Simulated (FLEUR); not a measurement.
# Does Sr2CrO4 carry moments in FLEUR?

Wanted: the moments of Sr2CrO4 and the energy gained by spin polarisation.

Calculated with FLEUR MaX-R8.1; PBE with U = 3.5 eV on Cr d; all-electron FLAPW, Dirac cores, scalar-relativistic bands.

**1. Starting point**

Symmetry: I4/mmm, No. 139, tetragonal system. The conventional cell has a = 3.772 Å, b = 3.772 Å, c = 12.632 Å, α = 90.00°, β = 90.00°, γ = 90.00°. Nearest to Sr lie 9 O at 2.49 to 2.67 Å. Cr has 6 O at 1.89 to 1.97 Å nearest. Nearest to O lie 1 Cr at 1.97 Å and 5 Sr at 2.49 to 2.67 Å. Nearest to O lie 2 Cr at 1.89 Å and 4 Sr at 2.64 Å. Farther neighbours and most contacts between anions are not listed.

Structure file:

```cif
data_structure
_symmetry_space_group_name_H-M 'P 1'
_symmetry_Int_Tables_number 1
_cell_length_a 6.8563
_cell_length_b 6.8563
_cell_length_c 6.8563
_cell_angle_alpha 148.065
_cell_angle_beta 148.065
_cell_angle_gamma 45.790
_cell_volume 89.88
loop_
_atom_site_label
_atom_site_type_symbol
_atom_site_fract_x
_atom_site_fract_y
_atom_site_fract_z
_atom_site_occupancy
Sr1 Sr 0.64628 0.64628 0.00000 1
Sr2 Sr 0.35372 0.35372 0.00000 1
Cr3 Cr 0.00000 0.00000 0.00000 1
O4 O 0.84368 0.84368 0.00000 1
O5 O 0.15632 0.15632 0.00000 1
O6 O 0.50000 0.00000 0.50000 1
O7 O 0.00000 0.50000 0.50000 1
```

The cell comes from a database of computed structures and need not be the stable phase.

**2. Order 1, typed as ferro +**

The parallel start is the test of whether parallel moments hold. A Hubbard U acts on the open shell, since semilocal functionals spread its electrons too much.

inpgen writes inp.xml from crystal.txt; cutoffs, mixing, functional, smearing and local orbitals are then set in the file. The k list default-1 (kpts.xml, not shown) is a Γ-centred 8×8×8 mesh; where the ranks do not divide the number of points, some are split in two of half the weight.

The input, inp.xml:

```
<?xml version="1.0" encoding="UTF-8" standalone="no"?>
<fleurInput fleurInputVersion="0.39">
   <comment>
      Sr2CrO4
   </comment>
   <calculationSetup>
      <cutoffs Kmax="4.4" Gmax="13.2" GmaxXC="13.2" numbands="0"/>
      <scfLoop itmax="120" minDistance="0.0001" maxIterBroyd="15" imix="Anderson" alpha="0.05" precondParam="0.0" spinf="2.0" sdNocoIR="T"/>
      <coreElectrons ctail="T" frcor="F" kcrel="0" coretail_lmax="0"/>
      <xcFunctional name="pbe" relativisticCorrections="F"/>
      <magnetism jspins="2"/>
      <soc l_soc="F" theta="0.0" phi="0.0" spav="F"/>
      <expertModes spex="0" secvar="F"/>
      <geometryOptimization l_f="F" forcealpha="1.0" forcemix="BFGS" epsdisp="0.00001" epsforce="0.00001"/>
      <ldaU l_linMix="F" mixParam="0.05" spinf="1.0"/>
   </calculationSetup>
   <cell>
      <bzIntegration valenceElectrons="58.0" mode="hist" fermiSmearingEnergy="0.00183747">
         <kPointListSelection listName="default-1"/>
         <xi:include xmlns:xi="http://www.w3.org/2001/XInclude" href="kpts.xml"> </xi:include>
      </bzIntegration>
      <xi:include xmlns:xi="http://www.w3.org/2001/XInclude" href="sym.xml"> </xi:include>
      <bulkLattice scale="1.0">
         <bravaisMatrix>
            <row-1>   -3.5643106628792762     3.5643106628792762    11.9358646016440879</row-1>
            <row-2>    3.5643106628792762    -3.5643106628792762    11.9358646016440879</row-2>
            <row-3>    3.5643106628792762     3.5643106628792762   -11.9358646016440879</row-3>
         </bravaisMatrix>
      </bulkLattice>
   </cell>
   <atomSpecies>
      <species name="Strontium (Sr)" element="Sr" atomicNumber="38">
         <mtSphere radius="2.8" gridPoints="925" logIncrement="0.014"/>
         <atomicCutoffs lmax="10" lnonsphr="8"/>
         <electronConfig flipSpins="F">
            <coreConfig>(1s1/2) (2s1/2) (2p1/2) (2p3/2) (3s1/2) (3p1/2) (3p3/2) (3d3/2) (3d5/2)</coreConfig>
            <valenceConfig>(4s1/2) (4p1/2) (4p3/2) (5s1/2)</valenceConfig>
         </electronConfig>
         <energyParameters s="5" p="5" d="4" f="4"/>
         <lo type="SCLO" l="0" n="4" eDeriv="0"/>
         <lo type="SCLO" l="1" n="4" eDeriv="0"/>
      </species>
      <species name="Chromium (3.000" element="Cr" atomicNumber="24">
         <mtSphere radius="2.22" gridPoints="735" logIncrement="0.016"/>
         <atomicCutoffs lmax="8" lnonsphr="6"/>
         <electronConfig flipSpins="F">
            <coreConfig>(1s1/2) (2s1/2) (2p1/2) (2p3/2)</coreConfig>
            <valenceConfig>(3s1/2) (3p1/2) (3p3/2) (4s1/2) (3d3/2) (3d5/2)</valenceConfig>
            <stateOccupation state="(4s1/2)" spinUp="0.5" spinDown="0.5"/>
            <stateOccupation state="(3d3/2)" spinUp="1.0" spinDown="1.0"/>
            <stateOccupation state="(3d5/2)" spinUp="3.0" spinDown="0.0"/>
         </electronConfig>
         <energyParameters s="4" p="4" d="3" f="4"/>
         <ldaU l="2" U="3.5" J="0.0" l_amf="F"/>
         <lo type="SCLO" l="0" n="3" eDeriv="0"/>
         <lo type="SCLO" l="1" n="3" eDeriv="0"/>
      </species>
      <species name="Oxygen (O)" element="O" atomicNumber="8">
         <mtSphere radius="1.25" gridPoints="415" logIncrement="0.025"/>
         <atomicCutoffs lmax="6" lnonsphr="4"/>
         <electronConfig flipSpins="F">
            <coreConfig>(1s1/2)</coreConfig>
            <valenceConfig>(2s1/2) (2p1/2) (2p3/2)</valenceConfig>
            <stateOccupation state="(2p1/2)" spinUp="0.666667" spinDown="0.666667"/>
            <stateOccupation state="(2p3/2)" spinUp="1.333333" spinDown="1.333333"/>
         </electronConfig>
         <energyParameters s="2" p="2" d="3" f="4"/>
      </species>
   </atomSpecies>
   <atomGroups>
      <atomGroup species="Strontium (Sr)">
         <relPos label="                   1">-.3537197800 -.3537197800 .0000000000</relPos>
         <relPos label="                   2">.3537197800 .3537197800 .0000000000</relPos>
         <force calculate="T" relaxXYZ="TTT"/>
      </atomGroup>
      <atomGroup species="Chromium (3.000">
         <relPos label="                   3">.0000000000 .0000000000 .0000000000</relPos>
         <force calculate="T" relaxXYZ="TTT"/>
      </atomGroup>
      <atomGroup species="Oxygen (O)">
         <relPos label="                   4">-.1563156800 -.1563156800 .0000000000</relPos>
         <relPos label="                   5">.1563156800 .1563156800 .0000000000</relPos>
         <force calculate="T" relaxXYZ="TTT"/>
      </atomGroup>
      <atomGroup species="Oxygen (O)">
         <relPos label="                   6">1.000/2.000 .0000000000 1.000/2.000</relPos>
         <relPos label="                   7">.0000000000 1.000/2.000 1.000/2.000</relPos>
         <force calculate="T" relaxXYZ="TTT"/>
      </atomGroup>
   </atomGroups>
   <output dos="F" band="F" slice="F">
      <bandDOS minEnergy="-.5*Htr" maxEnergy="0.5*Htr" sigma="0.015" storeEVData="T"/>
      <plotting iplot="0" polar="F">
         <plot TwoD="T" vec1="  1.0  0.0  0.0" vec2="  0.0  1.0  0.0" vec3="  0.0  0.0  1.0" zero="  0.0  0.0  0.0" file="plot"/>
      </plotting>
      <moessbauerParams electricFieldGradient="F" isomerShift="F" coreHyperfine="F" valenceHyperfine="F"/>
   </output>
</fleurInput>
```

The input, crystal.txt:

```
Sr2CrO4
&input film=F cartesian=F /
-1.88615197540  1.88615197540  6.31618753970
1.88615197540  -1.88615197540  6.31618753970
1.88615197540  1.88615197540  -6.31618753970
1.8897261246
1.0 1.0 1.0

7
38 0.64628022000  0.64628022000  0.00000000000
38 0.35371978000  0.35371978000  0.00000000000
24 0.00000000000  0.00000000000  0.00000000000 : 3.000
8 0.84368432000  0.84368432000  0.00000000000
8 0.15631568000  0.15631568000  0.00000000000
8 0.50000000000  0.00000000000  0.50000000000
8 0.00000000000  0.50000000000  0.50000000000

&kpt div1=8 div2=8 div3=8 gamma=T /
```

Command:

```
$ OMP_NUM_THREADS=1 inpgen -f crystal.txt > inpgen.log  # inp.xml is then edited as shown
$ OMP_NUM_THREADS=1 mpirun -n 4 fleur_MPI > fleur.log
```

What it wrote:

```text
Welcome to FLEUR        (www.flapw.de)
      MaX-Release 8.1          (www.max-centre.eu)

 ========== k-point set info ==========
 Selected k-point list: default-1
 k-point list type: mesh
 0 x 0 x 0
 Number of k points: 60

 ------------Calculation Setup---------------------------
 Number of MPI-tasks      :            4
 Number of PE/node        :            4
 Number of OMP-threads    :            1
 k-points in parallel     :            4
 pe's per k-point         :            1
 No of k-point loops      :           15
 Eigenvalue solver        :       lapack
 Number of basis functions:          929
 Approximate size of matrices (H+S) per k-point:         0.013 GB
 --------------------------------------------------------
 no density matrix found ... skipping LDA+U
 Reset of history
 Iteration:     1   Distance:      33.50813252 me/bohr^3
 Iteration:     2   Distance:      28.88118512 me/bohr^3
 Iteration:     3   Distance:      24.23763391 me/bohr^3
 Iteration:     4   Distance:      10.58797805 me/bohr^3
 Iteration:     5   Distance:      10.25831117 me/bohr^3
 Iteration:     6   Distance:      23.38530858 me/bohr^3
 Iteration:     7   Distance:       9.79791232 me/bohr^3
 Iteration:     8   Distance:       2.32626608 me/bohr^3
 Iteration:     9   Distance:       4.56326608 me/bohr^3
 Iteration:    10   Distance:       5.79927314 me/bohr^3
[... 22 iterations left out ...]
 Iteration:    33   Distance:       0.01122964 me/bohr^3
 Iteration:    34   Distance:       0.00666042 me/bohr^3
 Iteration:    35   Distance:       0.00575683 me/bohr^3
 Iteration:    36   Distance:       0.00247708 me/bohr^3
 Iteration:    37   Distance:       0.00126493 me/bohr^3
 Iteration:    38   Distance:       0.00143105 me/bohr^3
 Iteration:    39   Distance:       0.00054281 me/bohr^3
 Iteration:    40   Distance:       0.00017825 me/bohr^3
 Iteration:    41   Distance:       0.00026869 me/bohr^3
 Iteration:    42   Distance:       0.00007792 me/bohr^3

 ********************************************************************
 Run finished successfully
 Stop message:
   all done
 ********************************************************************

--- out.xml (last complete iteration) ---
<iteration numberForCurrentRun="   42" overallNumber="   42">
         [... left out ...]
         <bandgap value="0.0021180981" units="eV"/>
         <sumValenceSingleParticleEnergies value="0.2550716621" units="Htr"/>
         <FermiEnergy value="0.5858005424" units="Htr"/>
         <valenceDensity>
            <mtCharges spin="1">
               <mtCharge atomType="1" total="4.1959677" s="1.0345705" p="2.9485274" d="0.1710931" f="0.0302220"/>
               <mtCharge atomType="2" total="7.2966788" s="1.1352562" p="3.1901527" d="2.8882487" f="0.0626311"/>
               <mtCharge atomType="3" total="1.9304743" s="0.6106074" p="1.3189321" d="0.0008173" f="0.0000974"/>
               <mtCharge atomType="4" total="1.9258107" s="0.6093869" p="1.3141351" d="0.0019577" f="0.0002804"/>
            </mtCharges>
            <mtCharges spin="2">
               <mtCharge atomType="1" total="4.1955859" s="1.0346166" p="2.9517783" d="0.1682004" f="0.0297109"/>
               <mtCharge atomType="2" total="5.1891832" s="1.1252890" p="3.1788528" d="0.8009525" f="0.0617930"/>
               <mtCharge atomType="3" total="1.9366956" s="0.6104729" p="1.3256104" d="0.0005317" f="0.0000653"/>
               <mtCharge atomType="4" total="1.9935515" s="0.6123963" p="1.3799744" d="0.0009702" f="0.0001815"/>
            </mtCharges>
            <spinDependentCharge spin="1" total="30.0000000" interstitial="6.5988158" mtSpheres="23.4011842"/>
            <spinDependentCharge spin="2" total="28.0000000" interstitial="6.5591508" mtSpheres="21.4408492"/>
            <totalCharge value="57.9999999999"/>
         </valenceDensity>
         [... left out ...]
         <allElectronCharges>
            <spinDependentCharge spin="1" total="67.0000000" interstitial="6.5988395" mtSpheres="60.4011605"/>
            <spinDependentCharge spin="2" total="65.0000000" interstitial="6.5591745" mtSpheres="58.4408255"/>
            <totalCharge value="131.9999999774"/>
         </allElectronCharges>
         <magneticMomentsInMTSpheres units="muBohr">
            <globalMagMoment atomType="1" vec="0.00000   0.00000   0.00038"/>
            <localMagMoment atomType="1" vec="0.00000   0.00000   0.00038"/>
            <globalMagMoment atomType="2" vec="0.00000   0.00000   2.10750"/>
            <localMagMoment atomType="2" vec="0.00000   0.00000   2.10750"/>
            <globalMagMoment atomType="3" vec="0.00000   0.00000  -0.00622"/>
            <localMagMoment atomType="3" vec="0.00000   0.00000  -0.00622"/>
            <globalMagMoment atomType="4" vec="0.00000   0.00000  -0.06774"/>
            <localMagMoment atomType="4" vec="0.00000   0.00000  -0.06774"/>
         </magneticMomentsInMTSpheres>
         <moessbauerParams unitsHFF="kG" unitsIS="e/bohr^3" unitsEFG="Htr/bohr^2">
         </moessbauerParams>
         <totalEnergy value="    -7711.7490632781" units="Htr">
            <sumOfEigenvalues value="    -4452.6237301184">
               <coreElectrons value="-4452.8788017805"/>
               <valenceElectrons value="0.2550716621"/>
            </sumOfEigenvalues>
            <densityCoulombPotentialIntegral value="-11984.9456906049"/>
            <densityEffectivePotentialIntegral value="-12366.5889017996"/>
            <chargeDenXCDenIntegral value="-293.6441288797"/>
            <FockExchangeEnergyValence value="0.0000000000"/>
            <FockExchangeEnergyCore value="0.0000000000"/>
            <atomTypeDependentContributions atomType="1">
               <electronNucleiInteractionDifferentMTs value="7661.3728306686"/>
               <MadelungTerm value="-45.5815852815"/>
            </atomTypeDependentContributions>
            <atomTypeDependentContributions atomType="2">
               <electronNucleiInteractionDifferentMTs value="1248.0292752355"/>
               <MadelungTerm value="-14.3698928893"/>
            </atomTypeDependentContributions>
            <atomTypeDependentContributions atomType="3">
               <electronNucleiInteractionDifferentMTs value="168.5637408635"/>
               <MadelungTerm value="-16.7484898483"/>
            </atomTypeDependentContributions>
            <atomTypeDependentContributions atomType="4">
               <electronNucleiInteractionDifferentMTs value="169.1125019647"/>
               <MadelungTerm value="-15.9500590783"/>
            </atomTypeDependentContributions>
            <dftUCorrection value="-0.1311150525"/>
            <tkbTimesEntropy value="0.0010510925"/>
            <freeEnergy value="-7711.7501143707"/>
            <extrapolationTo0K value="-7711.7495888244"/>
         </totalEnergy>
         <ldaUDensityMatrix>
            <densityMatrixFor spin="1" atomType="2" uIndex="1" l="2" U="3.50000000" J="0.00000000">
               (+0.55610,+0.00000) (+0.00000,+0.00000) (+0.00000,+0.00000) (+0.00000,+0.00000) (-0.24522,+0.00000)
               (+0.00000,+0.00000) (+0.71151,+0.00000) (+0.00000,+0.00000) (+0.00000,+0.00000) (+0.00000,+0.00000)
               (+0.00000,+0.00000) (+0.00000,+0.00000) (+0.35304,+0.00000) (+0.00000,+0.00000) (+0.00000,+0.00000)
               (+0.00000,+0.00000) (+0.00000,+0.00000) (+0.00000,+0.00000) (+0.71151,+0.00000) (+0.00000,+0.00000)
               (-0.24522,+0.00000) (+0.00000,+0.00000) (+0.00000,+0.00000) (+0.00000,+0.00000) (+0.55610,+0.00000)
            </densityMatrixFor>
            <densityMatrixFor spin="2" atomType="2" uIndex="1" l="2" U="3.50000000" J="0.00000000">
               (+0.17337,+0.00000) (+0.00000,+0.00000) (+0.00000,+0.00000) (+0.00000,+0.00000) (+0.08179,+0.00000)
               (+0.00000,+0.00000) (+0.09278,+0.00000) (+0.00000,+0.00000) (+0.00000,+0.00000) (+0.00000,+0.00000)
               (+0.00000,+0.00000) (+0.00000,+0.00000) (+0.26864,+0.00000) (+0.00000,+0.00000) (+0.00000,+0.00000)
               (+0.00000,+0.00000) (+0.00000,+0.00000) (+0.00000,+0.00000) (+0.09278,+0.00000) (+0.00000,+0.00000)
               (+0.08179,+0.00000) (+0.00000,+0.00000) (+0.00000,+0.00000) (+0.00000,+0.00000) (+0.17337,+0.00000)
            </densityMatrixFor>
         </ldaUDensityMatrix>
         <ldaUDensityMatrixConvergence>
            <distance spin="1" distance="0.000009"/>
            <distance spin="2" distance="0.000001"/>
         </ldaUDensityMatrixConvergence>
         <densityConvergence units="me/bohr^3">
            <chargeDensity spin="1" distance="0.0000713105"/>
            <chargeDensity spin="2" distance="0.0000261063"/>
            <overallChargeDensity distance="0.0000739001"/>
            <spinDensity distance="0.0000779246"/>
         </densityConvergence>
      </iteration>
```

Elapsed: 9.9 min, on 4 MPI ranks of Arm Neoverse V2, shared host; peak memory 0.5 GiB.

Spin moment in the muffin-tin sphere by atom:

```
atom  spin moment in the muffin-tin sphere (μB)
 Sr1                                       0.00
 Sr2                                       0.00
 Cr3                                       2.11
  O4                                      -0.01
  O5                                      -0.01
  O6                                      -0.07
  O7                                      -0.07
```

Read from the output:

```
free energy                                                       : -209847.4110 eV
program's band gap on this mesh (in a metal only a level spacing) : 0.002118 eV
magnetization                                                     : 2 μB
final state                                                       : ferromagnetic, with opposed induced moments
```

After 42 cycles the largest moment stands at 2.11 μB.

(Part 1 of 2 ends here.)

[Logs and program files are shortened in this print: banners, set-up blocks, solver, clock and traceback lines can be left out without a mark of their own.]

[Logs are printed without paths, hosts, clocks, repeated set-up lines and the standing remarks that a program may print on its own settings, such as how far it seeks lower states.]

[Hosts, paths, dates, database ids (printed as entryN), source tags and the programs' standing remarks are cut or masked in the printed files.]

[Where a cell is said to come from a database of computed structures, the database is the Materials Project.]
